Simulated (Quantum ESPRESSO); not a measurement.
# CaO (Lime): phonons by linear response

How does CaO (Lime) vibrate, and is this structure a minimum?

Calculated with Quantum ESPRESSO 7.5; DFT LDA, scalar-relativistic, plane waves, PseudoDojo norm-conserving pseudopotentials.

**1. Starting point**

It takes space group Fm-3m (No. 225, cubic). The conventional cell has a = 4.813 Å, b = 4.813 Å, c = 4.813 Å, α = 90.00°, β = 90.00°, γ = 90.00°. Nearest to Ca lie 6 O at 2.41 Å. Nearest to O lie 6 Ca at 2.41 Å. Farther neighbours and most contacts between anions are not listed.

Structure file:

```cif
data_structure
_symmetry_space_group_name_H-M 'P 1'
_symmetry_Int_Tables_number 1
_cell_length_a 3.4033
_cell_length_b 3.4033
_cell_length_c 3.4033
_cell_angle_alpha 60.000
_cell_angle_beta 60.000
_cell_angle_gamma 60.000
_cell_volume 27.87
loop_
_atom_site_label
_atom_site_type_symbol
_atom_site_fract_x
_atom_site_fract_y
_atom_site_fract_z
_atom_site_occupancy
Ca1 Ca 0.00000 0.00000 0.00000 1
O2 O 0.50000 0.50000 0.50000 1
```

**2. A first look**

Before anything dear is run, a loose run with smearing shows whether this is a metal and how far the cell is from rest.

The input, probe.in:

```
 &control
    calculation='scf',
    prefix='x',
    outdir='./tmp',
    pseudo_dir='./pseudo',
    tprnfor=.true.,
    tstress=.true.,
    verbosity='high',
 /
 &system
    ibrav=2,
    celldm(1)=9.09525184,
    nat=2,
    ntyp=2,
    ecutwfc=84.0,
    occupations='smearing',
    smearing='gaussian',
    degauss=0.01,
 /
 &electrons
    conv_thr=1.0d-07,
    mixing_beta=0.7,
    electron_maxstep=100,
 /
ATOMIC_SPECIES
 Ca     40.0780  Ca.upf
 O      15.9990  O.upf
ATOMIC_POSITIONS crystal
 Ca     0.000000000   0.000000000   0.000000000
 O      0.500000000   0.500000000   0.500000000
K_POINTS automatic
 6 6 6 0 0 0
```

Launch:

```console
$ OMP_NUM_THREADS=1 mpirun -n 4 pw.x -nk 4 -in probe.in > probe.out
```

Output:

```text
[banners, grids, parts of the stress and lines that vanish by symmetry left out]
Program PWSCF v.7.5
     bravais-lattice index     =            2
     lattice parameter (alat)  =       9.0953  a.u.
[...]
kinetic-energy cutoff     =      84.0000  Ry
     charge density cutoff     =     336.0000  Ry
     scf convergence threshold =      1.0E-07
[...]
Exchange-correlation= SLA  PW   NOGX NOGC
                           (   1   4   0   0   0   0   0)
[...]
48 Sym. Ops., with inversion, found
[...]
(     0          1          0      )
                  (     0          0          1      )
[...]
(  0.0000000  1.0000000  0.0000000 )
                  (  0.0000000  0.0000000  1.0000000 )
[...]
(     1          0         -1      )
                  (     0          0         -1      )
[...]
(  0.0000000 -1.0000000  0.0000000 )
[...]
(     0          1         -1      )
                  (     0          1          0      )
[...]
( -1.0000000  0.0000000  0.0000000 )
                  (  0.0000000  1.0000000  0.0000000 )
[...]
number of k points=    16  Gaussian smearing, width (Ry)=  0.0100
[...]
End of self-consistent calculation
[...]
the Fermi energy is     9.0721 ev
!    total energy              =    -110.66383836 Ry
[...]
convergence has been achieved in   8 iterations
[...]
atom    1 type  1   force =     0.00000000    0.00000000    0.00000000
     atom    2 type  2   force =     0.00000000    0.00000000    0.00000000
[...]
Total force =     0.000000     Total SCF correction =     0.000000
[...]
total   stress  (Ry/bohr**3)                   (kbar)     P=      -76.19
[...]
XML data file, charge density, pseudopotentials, collected wavefunctions

   JOB DONE.
```

The job ended after 2.9 s (4 MPI ranks of Arm Neoverse V1, shared host; 11 s of CPU time).

This step gave:

- volume per atom: 13.94 Å³
- pressure: -7.619 GPa
- gap on the k-mesh: 3.494 eV

A gap of 3.5 eV opens on this mesh, so the crystal is taken as an insulator; the start stands at -7.6 GPa.

**3. Relaxing the cell and atoms**

The relaxation runs at a cutoff a fifth above that of the response, since stress converges more slowly with the basis than frequencies do. Forces and stress are brought to rest with tight thresholds.

The input, relax.in:

```
 &control
    calculation='vc-relax',
    prefix='x',
    outdir='./tmp',
    pseudo_dir='./pseudo',
    tprnfor=.true.,
    tstress=.true.,
    forc_conv_thr=2.0d-05,
    etot_conv_thr=1.0d-07,
    nstep=40,
 /
 &system
    ibrav=2,
    celldm(1)=9.09525184,
    nat=2,
    ntyp=2,
    ecutwfc=101,
    occupations='fixed',
    nbnd=10,
 /
 &electrons
    conv_thr=1.0d-11,
    mixing_beta=0.7,
    electron_maxstep=100,
 /
 &ions
 /
 &cell
    press_conv_thr=0.2,
 /
ATOMIC_SPECIES
 Ca     40.0780  Ca.upf
 O      15.9990  O.upf
ATOMIC_POSITIONS crystal
 Ca     0.000000000   0.000000000   0.000000000
 O      0.500000000   0.500000000   0.500000000
K_POINTS automatic
 8 8 8 0 0 0
```

Launch:

```console
$ OMP_NUM_THREADS=1 mpirun -n 4 pw.x -nk 4 -in relax.in > relax.out
```

Output:

```text
[banners, grids, parts of the stress and lines that vanish by symmetry left out]
[banner, memory and clock lines left out]
Program PWSCF v.7.5

[...]
kinetic-energy cutoff     =     101.0000  Ry
     charge density cutoff     =     404.0000  Ry
     scf convergence threshold =      1.0E-11
[...]
energy convergence thresh.=      1.0E-07
     force convergence thresh. =      2.0E-05
     press convergence thresh. =      2.0E-01
     Exchange-correlation= SLA  PW   NOGX NOGC
                           (   1   4   0   0   0   0   0)
[...]
48 Sym. Ops., with inversion, found
[...]
number of k points=    29
[...]
End of self-consistent calculation
[...]
highest occupied, lowest unoccupied level (ev):     7.3371   10.8305
!    total energy              =    -110.66387065 Ry
[...]
convergence has been achieved in  27 iterations
[...]
atom    1 type  1   force =     0.00000000    0.00000000    0.00000000
     atom    2 type  2   force =     0.00000000    0.00000000    0.00000000
     Total force =     0.000000     Total SCF correction =     0.000000
[...]
total   stress  (Ry/bohr**3)                   (kbar)     P=      -76.22
[...]
number of bfgs steps    =   0
[...]
CELL_PARAMETERS (alat=  9.09525184)
[...]
ATOMIC_POSITIONS (crystal)
Ca               0.0000000000        0.0000000000        0.0000000000
O                0.5000000000        0.5000000000        0.5000000000
[...]
New effective cutoffs (rho, wfc):  413.43  103.66
[...]
End of self-consistent calculation
[...]
highest occupied, lowest unoccupied level (ev):     7.7795   11.2536
!    total energy              =    -110.66665257 Ry
[...]
convergence has been achieved in   8 iterations
[...]
atom    1 type  1   force =     0.00000000    0.00000000    0.00000000
     atom    2 type  2   force =     0.00000000    0.00000000   -0.00000000
     Total force =     0.000000     Total SCF correction =     0.000000
[...]
total   stress  (Ry/bohr**3)                   (kbar)     P=      -35.73
[...]
number of bfgs steps    =   1
[...]
CELL_PARAMETERS (alat=  9.09525184)
[...]
ATOMIC_POSITIONS (crystal)
Ca               0.0000000000        0.0000000000        0.0000000000
O                0.5000000000        0.5000000000        0.5000000000
[...]
New effective cutoffs (rho, wfc):  422.70  105.99
[...]
End of self-consistent calculation
[...]
highest occupied, lowest unoccupied level (ev):     8.1711   11.6227
!    total energy              =    -110.66729818 Ry
[...]
convergence has been achieved in  12 iterations
[...]
atom    1 type  1   force =     0.00000000    0.00000000   -0.00000000
     atom    2 type  2   force =    -0.00000000   -0.00000000   -0.00000000
     Total force =     0.000000     Total SCF correction =     0.000000
[...]
total   stress  (Ry/bohr**3)                   (kbar)     P=        4.88
[...]
number of bfgs steps    =   2
[...]
CELL_PARAMETERS (alat=  9.09525184)
[...]
ATOMIC_POSITIONS (crystal)
[...]
New effective cutoffs (rho, wfc):  421.59  105.71
[...]
End of self-consistent calculation
[...]
highest occupied, lowest unoccupied level (ev):     8.1239   11.5785
!    total energy              =    -110.66730903 Ry
[...]
convergence has been achieved in  10 iterations
[...]
atom    1 type  1   force =    -0.00000000   -0.00000000    0.00000000
     atom    2 type  2   force =     0.00000000    0.00000000   -0.00000000
     Total force =     0.000000     Total SCF correction =     0.000000
[...]
total   stress  (Ry/bohr**3)                   (kbar)     P=       -0.25
[...]
number of bfgs steps    =   3
[...]
CELL_PARAMETERS (alat=  9.09525184)
[...]
ATOMIC_POSITIONS (crystal)
[...]
New effective cutoffs (rho, wfc):  421.64  105.72
[...]
End of self-consistent calculation
[...]
highest occupied, lowest unoccupied level (ev):     8.1262   11.5807
!    total energy              =    -110.66730906 Ry
[...]
convergence has been achieved in   5 iterations
[...]
atom    1 type  1   force =     0.00000000    0.00000000   -0.00000000
     atom    2 type  2   force =    -0.00000000   -0.00000000    0.00000000
     Total force =     0.000000     Total SCF correction =     0.000000
[...]
total   stress  (Ry/bohr**3)                   (kbar)     P=       -0.00
[...]
bfgs converged in   5 scf cycles and   4 bfgs steps
[...]
End of BFGS Geometry Optimization
     Final enthalpy           =    -110.6673090560 Ry
     File ./tmp/x.bfgs deleted, as requested
[...]
CELL_PARAMETERS (alat=  9.09525184)
[...]
ATOMIC_POSITIONS (crystal)
Ca               0.0000000000        0.0000000000       -0.0000000000
O                0.5000000000        0.5000000000        0.5000000000
[...]
Final scf calculation at the relaxed structure.
[...]
kinetic-energy cutoff     =     101.0000  Ry
     charge density cutoff     =     404.0000  Ry
     scf convergence threshold =      1.0E-13
[...]
press convergence thresh. =      2.0E-01
     Exchange-correlation= SLA  PW   NOGX NOGC
                           (   1   4   0   0   0   0   0)
[...]
48 Sym. Ops., with inversion, found
[...]
number of k points=    29
[...]
c_bands:  1 eigenvalues not converged
     c_bands:  1 eigenvalues not converged
     c_bands:  1 eigenvalues not converged
     c_bands:  1 eigenvalues not converged
[...]
End of self-consistent calculation
[...]
highest occupied, lowest unoccupied level (ev):     8.1262   11.5807
!    total energy              =    -110.66730707 Ry
[...]
convergence has been achieved in  13 iterations
[...]
atom    1 type  1   force =     0.00000000    0.00000000    0.00000000
     atom    2 type  2   force =     0.00000000   -0.00000000    0.00000000
     Total force =     0.000000     Total SCF correction =     0.000000
[...]
total   stress  (Ry/bohr**3)                   (kbar)     P=       -0.01
[...]
XML data file, charge density, pseudopotentials, collected wavefunctions
```

Wall time 49 s (4 MPI ranks).

Step by step:

```
step  energy less that of the first step (eV)  largest force (eV/Å)  pressure (GPa)  volume (Å³)
   1                                   0.0000                0.0000           -7.62        27.87
   2                                  -0.0378                0.0000           -3.57        26.80
   3                                  -0.0466                0.0000            0.49        25.93
   4                                  -0.0468                0.0000           -0.03        26.03
   5                                  -0.0468                0.0000            0.00        26.02
   6                                  -0.0468                0.0000            0.00        26.02
```

| conventional cell, symmetrised | before | after | change |
| --- | --- | --- | --- |
| a (Å) | 4.813 | 4.704 | -2.3 % |
| b (Å) | 4.813 | 4.704 | -2.3 % |
| c (Å) | 4.813 | 4.704 | -2.3 % |
| volume (Å³/atom) | 13.94 | 13.01 | -6.6 % |

The relaxed structure:

```xyz
2
Lattice="-2.3521 0.0000 2.3521 0.0000 2.3521 2.3521 -2.3521 2.3521 0.0000" Properties=species:S:1:pos:R:3 pbc="T T T"
Ca    0.0000    0.0000    0.0000
O    -2.3521    2.3521    2.3521
```

The last row of the table of steps is pw.x's closing run on a basis chosen anew for the final cell, so its energy can jump.

Numbers from this step:

- volume per atom: 13.01 Å³
- pressure: -0.001 GPa
- gap on the k-mesh: 3.454 eV

The volume changes by -6.6 % from the cell with which this run began.

**4. Ground state**

The response is built on this ground state, so it is converged far tighter than an energy would need. With a gap, occupations are fixed, which also allows the response to an electric field.

The input, scf.in:

```
 &control
    calculation='scf',
    prefix='x',
    outdir='./tmp',
    pseudo_dir='./pseudo',
    tprnfor=.true.,
    tstress=.true.,
 /
 &system
    ibrav=2,
    celldm(1)=8.88950587,
    nat=2,
    ntyp=2,
    ecutwfc=84.0,
    occupations='fixed',
    nbnd=10,
 /
 &electrons
    conv_thr=1.0d-12,
    mixing_beta=0.7,
    electron_maxstep=100,
 /
ATOMIC_SPECIES
 Ca     40.0780  Ca.upf
 O      15.9990  O.upf
ATOMIC_POSITIONS crystal
 Ca     0.000000000   0.000000000   0.000000000
 O      0.500000000   0.500000000   0.500000000
K_POINTS automatic
 8 8 8 0 0 0
```

Launch:

```console
$ OMP_NUM_THREADS=1 mpirun -n 4 pw.x -nk 4 -in scf.in > scf.out
```

Output:

```text
[banners, grids, parts of the stress and lines that vanish by symmetry left out]
[banner, memory and clock lines left out]
Program PWSCF v.7.5

[...]
kinetic-energy cutoff     =      84.0000  Ry
     charge density cutoff     =     336.0000  Ry
     scf convergence threshold =      1.0E-12
[...]
Exchange-correlation= SLA  PW   NOGX NOGC
                           (   1   4   0   0   0   0   0)
[...]
48 Sym. Ops., with inversion, found
[...]
number of k points=    29
[...]
End of self-consistent calculation
[...]
highest occupied, lowest unoccupied level (ev):     8.1262   11.5807
!    total energy              =    -110.66728575 Ry
[...]
convergence has been achieved in  14 iterations
[...]
atom    1 type  1   force =     0.00000000    0.00000000    0.00000000
     atom    2 type  2   force =     0.00000000    0.00000000    0.00000000
     Total force =     0.000000     Total SCF correction =     0.000000
[...]
total   stress  (Ry/bohr**3)                   (kbar)     P=       -0.28
[...]
XML data file, charge density, pseudopotentials, collected wavefunctions
```

It took 6.7 s on 4 MPI ranks.

Read from the output:

* pressure: -0.02800 GPa

The cell stands at -0.028 GPa, close enough for phonons.

[end of part 1 of 3]

[Host names and launcher messages were left out of these logs when they were recorded.]

[Logs are printed without paths, hosts, clocks, repeated set-up lines and the standing remarks that a program may print on its own settings, such as how far it seeks lower states.]

[Hosts, paths, dates, database ids (printed as entryN), source tags and the programs' standing remarks are cut or masked in the printed files.]
